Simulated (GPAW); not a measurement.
# Cost against accuracy in the optics of C

Aim: to see which settings the spectrum of C depends on, and what each costs.

Program: GPAW 26.7.0. Level of theory: DFT, LDA, plane-wave PAW (GPAW data sets), scalar-relativistic, RPA, optical limit. Results are calculated unless marked as measured.

### 1. The starting structure

Symmetry: Fd-3m, No. 227, cubic system. The conventional cell has a = 3.567 Å, b = 3.567 Å, c = 3.567 Å, α = 90.00°, β = 90.00°, γ = 90.00°. Nearest to C lie 4 C at 1.54 Å.

Coordinates:

```
C
1.0
     0.00000    1.78337    1.78337
     1.78337    0.00000    1.78337
     1.78337    1.78337    0.00000
C
2
Cartesian
  2.6751 2.6751 2.6751
  1.7834 1.7834 1.7834
```

### 2. Ground state

The self-consistent density comes first; it also tells whether there is a gap, which decides the occupations and the need for a Drude term.

This step: DFT, LDA, plane-wave PAW (GPAW data sets), scalar-relativistic, ground state (GPAW 26.7.0).

gs.py

```python
from ase import Atoms
from ase.dft.bandgap import bandgap
from gpaw import GPAW, PW, FermiDirac

atoms = Atoms(['C', 'C'],
              cell=[[0.000000000000, 1.783370000000, 1.783370000000],
                    [1.783370000000, 0.000000000000, 1.783370000000],
                    [1.783370000000, 1.783370000000, 0.000000000000]],
              scaled_positions=[[0.750000000000, 0.750000000000, 0.750000000000],
                                [0.500000000000, 0.500000000000, 0.500000000000]],
              pbc=[True, True, True])
atoms.calc = GPAW(mode=PW(500), xc='LDA', kpts={'size': (11, 11, 11), 'gamma': True},
                  occupations=FermiDirac(0.05), maxiter=150, txt='gs.txt')
print('energy (eV)', atoms.get_potential_energy())
print('Fermi level (eV)', atoms.calc.get_fermi_level())
print('valence electrons', atoms.calc.get_number_of_electrons())
print('gap (eV)', bandgap(atoms.calc, output=None)[0])
print('direct gap (eV)', bandgap(atoms.calc, direct=True, output=None)[0])
atoms.calc.write('gs.gpw')
```

Run with:

```sh
$ OMP_NUM_THREADS=1 python gs.py
```

Numbers of over 12 decimals in the logs are rounded to 6 here.

Log:

```text
__  _  _
 | _ |_)|_||  |
 |__||  | ||/\| - 26.7.0

Versions:
  Python: 3.12.14
  ASE:    3.29.0
  Numpy:  2.5.5
  Scipy:  1.18.1
  Libxc:  7.0.0

Input parameters:
  mode=PW(ecut=500.0),
  kpts=MonkhorstPack(size=(11, 11, 11), gamma=True),
  maxiter=150,
  occupations=Occupations(name='fermi-dirac', width=0.05, fixmagmom=False),
  xc=XC(name='LDA')

Diagonalizing LCAO Hamiltonian
Converting LCAO to pw mode

          C
[...]
|          6 |        17.356 |     0.000 |
|          7 |        25.356 |     0.000 |

Gap: 4.095 eV
Transition (v -> c):
  (s=0, k=0, n=3, [0.00, 0.00, 0.00]) -> (s=0, k=20, n=4, [0.36, 0.36, 0.00])
Direct/indirect transitions are different
Direct gap: 5.545 eV
Transition at: (s=0, k=0, n=3, [0.00, 0.00, 0.00])

--- standard output ---
energy (eV) -20.248234
Fermi level (eV) 13.579134
valence electrons 8.0
gap (eV) 4.095311
direct gap (eV) 5.545390
[key lines of the parts left out:]
Converged in 7 steps
Free energy:     -20.248234
dipole moment: (2.145958, 2.145958, 2.145958)  # |e|*Ang
```

Run time: 3.3 s. Hardware: 1 thread of Arm Neoverse V2, shared host; peak memory 0.12 GiB.

Read-outs, printed or worked out from the files:

| Property | Result |
| --- | --- |
| energy | -20.25 eV |
| Fermi energy | 13.58 eV |
| gap on the k-mesh | 4.095 eV |
| direct gap on the mesh | 5.545 eV |
| electrons | 8 |

There is a gap, 4.10 eV on this mesh (points off the mesh can give less), so no carriers' term is needed.

### 3. Bands for the response

The response needs many more empty bands than the density does.

This step: DFT, LDA, plane-wave PAW (GPAW data sets), scalar-relativistic, bands at fixed density (GPAW 26.7.0).

nscf.py

```python
from ase.dft.bandgap import bandgap
from gpaw import GPAW, FermiDirac

calc = GPAW('gs.gpw').fixed_density(kpts={'size': (17, 17, 17), 'gamma': True}, nbands=22, convergence={'bands': 16},
                                    occupations=FermiDirac(0.001), txt='nscf.txt')
print('gap (eV)', bandgap(calc, output=None)[0])
print('direct gap (eV)', bandgap(calc, direct=True, output=None)[0])
print('top band over the Fermi level (eV)', min(calc.get_eigenvalues(kpt=k)[15] for k in range(len(calc.get_ibz_k_points()))) - calc.get_fermi_level())
calc.write('full.gpw', mode='all')
```

Run with:

```sh
$ OMP_NUM_THREADS=1 python nscf.py
```

Log:

```text
Diagonalizing LCAO Hamiltonian
Converting LCAO to pw mode
convergence criteria:
- Maximum integral of absolute [eigenst]ate change: 4e-08 eV^2 / valence electron
maximum number of iterations: 150

SCF iterations
|iter     |      energy | eigst |  dens |
|iter:   1||             | +3.05 |       |
|iter:   2||             | +1.30 |       |
|iter:   3||             | -0.99 |       |
|iter:   4||             | -2.66 |       |
|iter:   5||             | -4.64 |       |
|iter:   6||             | -6.07 |       |
|iter:   7||             | -7.55c|       |
SCF steps: 7
  __  _  _
 | _ |_)|_||  |
 |__||  | ||/\| - 26.7.0

Versions:
  Python: 3.12.14
  ASE:    3.29.0
  Numpy:  2.5.5
  Scipy:  1.18.1
  Libxc:  7.0.0

Input parameters:
  mode=PW(ecut=500.0),
  convergence={'bands': 16},
  gpts=array([14, 14, 14]),
  kpts=MonkhorstPack(size=(17, 17, 17), gamma=True),
  maxiter=150,
  nbands=22,
  occupations=Occupations(name='fermi-dirac', width=0.001, fixmagmom=False),
  parallel={},
  xc=XC(name='LDA')

--- standard output ---
gap (eV) 4.099156
direct gap (eV) 5.545390
top band over the Fermi level (eV) 37.773714
```

Elapsed: 14 s, on 1 thread; peak memory 0.15 GiB.

This step gave:

| Property | Result |
| --- | --- |
| gap on the k-mesh | 4.099 eV |

### 4. Dielectric function, RPA

Transitions between filled and empty bands, summed over the zone, give the optical response, so mesh, band count and broadening shape it.

The induced potential is part of this response.

This step: DFT, LDA, plane-wave PAW (GPAW data sets), scalar-relativistic, RPA, optical limit (GPAW 26.7.0).

df.py

```python
from gpaw.response.df import DielectricFunction

df = DielectricFunction('full.gpw', frequencies={'type': 'nonlinear', 'domega0': 0.03, 'omega2': 8},
                        ecut=50,
                        eta=0.15,
                        nbands=16,
                        txt='df.txt')
for direction in ['x']:
    df.get_dielectric_function(xc='RPA', direction=direction, filename=f'df_{direction}.csv')
```

Run with:

```sh
$ OMP_NUM_THREADS=1 python df.py
```

Log:

```text
Using integrator: PointIntegrator
NonLinearFrequencyDescriptor(from 0.000 to 74.322 eV, 512 points)
Nonperiodic BCs:  [False False False]
Using integrator: PointIntegrator
NonLinearFrequencyDescriptor(from 0.000 to 74.322 eV, 512 points)
Nonperiodic BCs:  [False False False]

Calculating chi0 body with:
    Ground state adapter containing:
    Number of spins: 1
    Number of kpoints: 4913
    Number of irreducible kpoints: 165
    Number of completely occupied states: 4
    Number of partially occupied states: 4

    Linear response parametrization:
    q_c: [0.0, 0.0, 0.0]
[...]
Calculating chi0 optical extensions with:
    Ground state adapter containing:
    Number of spins: 1
    Number of kpoints: 4913
    Number of irreducible kpoints: 165
    Number of completely occupied states: 4
    Number of partially occupied states: 4

    Linear response parametrization:
    Number of frequency points: 512
    Planewave cutoff: 50.0
    Number of bands: 16
    Number of planewaves: 15
    Broadening (eta): 0.15
Integrating chi0 head and wings.

Symmetries of q_c:
    Direct symmetries (Uq -> q): 24
    Indirect symmetries (TUq -> q): 24
In total 48 allowed symmetries.

165 groups of equivalent kpoints. 96.641563% reduction.

Integral kind: spectral function wings
```

Wall time 2.9 s (1 thread); peak memory 0.16 GiB.

This step gave:

- electronic dielectric constant ε∞, mean over x, y and z (by symmetry where fewer were run): 5.814
- main peak of Im epsilon, first axis: 11.00 eV

The Im ε, E ∥ x has structure finer than the step of the table below, so its rows give means over 0.25 eV, whole bins alone (the curve runs from 0 to 14.0 eV). Peaks (eV: height): 11.029: 21.4, 11.633: 21.4, 13.512: 9.04.

Values under the direct gap are tails of Lorentzian lines. The Im ε, E ∥ x by photon energy; means over each step:

photon energy (eV), Im ε, E ∥ x and a bar:
```
     0.25        0.0 
     0.50        0.0 
     0.75        0.0 
     1.00        0.0 
     1.25        0.0 
     1.50        0.0 
     1.75        0.0 
     2.00        0.0 
     2.25        0.0 
     2.50        0.0 
     2.75        0.0 
     3.00        0.1 
     3.25        0.1 
     3.50        0.1 
     3.75        0.1 
     4.00        0.1 
     4.25        0.1 
     4.50        0.1 
     4.75        0.2 
     5.00        0.2 
     5.25        0.3 
     5.50        0.6 #
     5.75        1.2 ##
     6.00        2.1 ###
     6.25        1.7 ###
     6.50        2.5 ####
     6.75        3.1 #####
     7.00        2.6 ####
     7.25        3.2 #####
     7.50        3.3 #####
     7.75        3.7 #####
     8.00        3.6 #####
     8.25        4.2 ######
     8.50        4.4 ######
     8.75        4.4 #######
     9.00        5.3 ########
     9.25        5.6 ########
     9.50        6.0 #########
     9.75        6.5 ##########
    10.00        7.4 ###########
    10.25        9.5 ##############
    10.50       10.6 ################
    10.75       14.9 ######################
    11.00       20.4 ##############################
    11.25       16.5 ########################
    11.50       19.1 ############################
    11.75       18.6 ###########################
    12.00       11.6 #################
    12.25        7.8 ###########
    12.50        6.7 ##########
    12.75        6.3 #########
    13.00        6.5 ##########
    13.25        7.7 ###########
    13.50        8.7 #############
    13.75        7.1 ##########
```

### 5. Scissors of 0.4 eV

The gap is opened by hand; the transitions move up and the static response falls.

df.py: that of step 4 with these lines changed.

```diff
@@ -6,2 +6,3 @@
                         nbands=16,
+                        eshift=0.4,
                         txt='df.txt')
```

Run with:

```sh
$ OMP_NUM_THREADS=1 python df.py
```

Log:

```text
Using integrator: PointIntegrator
NonLinearFrequencyDescriptor(from 0.000 to 74.322 eV, 512 points)
Nonperiodic BCs:  [False False False]
Using integrator: PointIntegrator
NonLinearFrequencyDescriptor(from 0.000 to 74.322 eV, 512 points)
Nonperiodic BCs:  [False False False]

Calculating chi0 body with:
    Ground state adapter containing:
    Number of spins: 1
    Number of kpoints: 4913
    Number of irreducible kpoints: 165
    Number of completely occupied states: 4
    Number of partially occupied states: 4

    Linear response parametrization:
    q_c: [0.0, 0.0, 0.0]
[...]
Calculating chi0 optical extensions with:
    Ground state adapter containing:
    Number of spins: 1
    Number of kpoints: 4913
    Number of irreducible kpoints: 165
    Number of completely occupied states: 4
    Number of partially occupied states: 4

    Linear response parametrization:
    Number of frequency points: 512
    Planewave cutoff: 50.0
    Number of bands: 16
    Number of planewaves: 15
    Broadening (eta): 0.15
Integrating chi0 head and wings.

Symmetries of q_c:
    Direct symmetries (Uq -> q): 24
    Indirect symmetries (TUq -> q): 24
In total 48 allowed symmetries.

165 groups of equivalent kpoints. 96.641563% reduction.

Integral kind: spectral function wings
```

The job ended after 2.9 s (1 thread; peak memory 0.16 GiB).

Numbers from this step:

- electronic dielectric constant ε∞, mean over x, y and z (by symmetry where fewer were run): 5.647
- main peak of Im epsilon, first axis: 11.40 eV

The Im ε has structure finer than the step of the table below, so its rows give means over 0.5 eV, whole bins alone (the curve runs from 0 to 14.0 eV). Peaks (eV: height): base run 11.03: 21.4, 11.63: 21.4, 13.51: 9.04; scissors of 0.4 eV 11.40: 21.6, 12.02: 21.4.

The runs together. The Im ε by photon energy; means over each step:

```
photon energy (eV)  base run  scissors of 0.4 eV
               0.5   0.00662             0.00583
               1.0    0.0135              0.0119
               1.5    0.0209              0.0183
               2.0    0.0293              0.0255
               2.5    0.0391              0.0338
               3.0    0.0512              0.0437
               3.5    0.0671              0.0562
               4.0    0.0898              0.0729
               4.5     0.127              0.0974
               5.0     0.213               0.140
               5.5     0.625               0.251
               6.0      1.85               0.835
               6.5      2.53                1.92
               7.0      2.82                2.78
               7.5      3.41                2.90
               8.0      3.78                3.49
               8.5      4.34                3.91
               9.0      5.20                4.38
               9.5      5.97                5.40
              10.0      7.61                6.18
              10.5      11.1                8.28
              11.0      18.6                12.3
              11.5      18.5                18.6
              12.0      12.1                18.9
              12.5      6.75                10.1
              13.0      6.64                6.54
              13.5      8.22                6.98
```

ε∞ goes from 5.81 to 5.65 and the main peak goes from 11.0 to 11.4 eV, at about the same cost with the bands' step included (this step alone took 2.9 s, against 2.9 s).

### 6. Scissors of 0.8 eV

A scissors shift moves all empty bands up rigidly, as a cheap stand-in for the quasiparticle correction.

df.py: that of step 5 with these lines changed.

```diff
@@ -6,3 +6,3 @@
                         nbands=16,
-                        eshift=0.4,
+                        eshift=0.8,
                         txt='df.txt')
```

Run with:

```sh
$ OMP_NUM_THREADS=1 python df.py
```

Log:

```text
Using integrator: PointIntegrator
NonLinearFrequencyDescriptor(from 0.000 to 74.322 eV, 512 points)
Nonperiodic BCs:  [False False False]
Using integrator: PointIntegrator
NonLinearFrequencyDescriptor(from 0.000 to 74.322 eV, 512 points)
Nonperiodic BCs:  [False False False]

Calculating chi0 body with:
    Ground state adapter containing:
    Number of spins: 1
    Number of kpoints: 4913
    Number of irreducible kpoints: 165
    Number of completely occupied states: 4
    Number of partially occupied states: 4

    Linear response parametrization:
    q_c: [0.0, 0.0, 0.0]
[...]
Calculating chi0 optical extensions with:
    Ground state adapter containing:
    Number of spins: 1
    Number of kpoints: 4913
    Number of irreducible kpoints: 165
    Number of completely occupied states: 4
    Number of partially occupied states: 4

    Linear response parametrization:
    Number of frequency points: 512
    Planewave cutoff: 50.0
    Number of bands: 16
    Number of planewaves: 15
    Broadening (eta): 0.15
Integrating chi0 head and wings.

Symmetries of q_c:
    Direct symmetries (Uq -> q): 24
    Indirect symmetries (TUq -> q): 24
In total 48 allowed symmetries.

165 groups of equivalent kpoints. 96.641563% reduction.

Integral kind: spectral function wings
```

It took 2.8 s on 1 thread; peak memory 0.16 GiB.

Numbers from this step:

| Property | Result |
| --- | --- |
| electronic dielectric constant ε∞, mean over x, y and z (by symmetry where fewer were run) | 5.492 |
| main peak of Im epsilon, first axis | 11.80 eV |

The Im ε has structure finer than the step of the table below, so its rows give means over 0.5 eV, whole bins alone (the curve runs from 0 to 14.0 eV). Peaks (eV: height): base run 11.03: 21.4, 11.63: 21.4, 13.51: 9.04; scissors of 0.8 eV 11.79: 21.6, 12.42: 21.4.

The runs together. Im ε against photon energy; means over each step:

```
photon energy (eV)  base run  scissors of 0.8 eV
               0.5   0.00662             0.00517
               1.0    0.0135              0.0105
               1.5    0.0209              0.0162
               2.0    0.0293              0.0224
               2.5    0.0391              0.0294
               3.0    0.0512              0.0377
               3.5    0.0671              0.0478
               4.0    0.0898              0.0608
               4.5     0.127              0.0786
               5.0     0.213               0.105
               5.5     0.625               0.154
               6.0      1.85               0.308
               6.5      2.53                1.15
               7.0      2.82                1.93
               7.5      3.41                2.90
               8.0      3.78                3.02
               8.5      4.34                3.55
               9.0      5.20                4.08
               9.5      5.97                4.50
              10.0      7.61                5.54
              10.5      11.1                6.41
              11.0      18.6                8.89
              11.5      18.5                14.2
              12.0      12.1                18.0
              12.5      6.75                18.4
              13.0      6.64                8.64
              13.5      8.22                6.41
```

ε∞ goes from 5.81 to 5.49 and the main peak goes from 11.0 to 11.8 eV, at about the same cost with the bands' step included (this step alone took 2.8 s, against 2.9 s).

(Part 1 of 2 ends here.)

[Machine, clock and banner lines and Python warnings are left out of the logs.]

[Logs are printed without paths, hosts, clocks, repeated set-up lines and the standing remarks that a program may print on its own settings, such as how far it seeks lower states.]

[Hosts, paths, dates, database ids (printed as entryN), source tags and the programs' standing remarks are cut or masked in the printed files.]
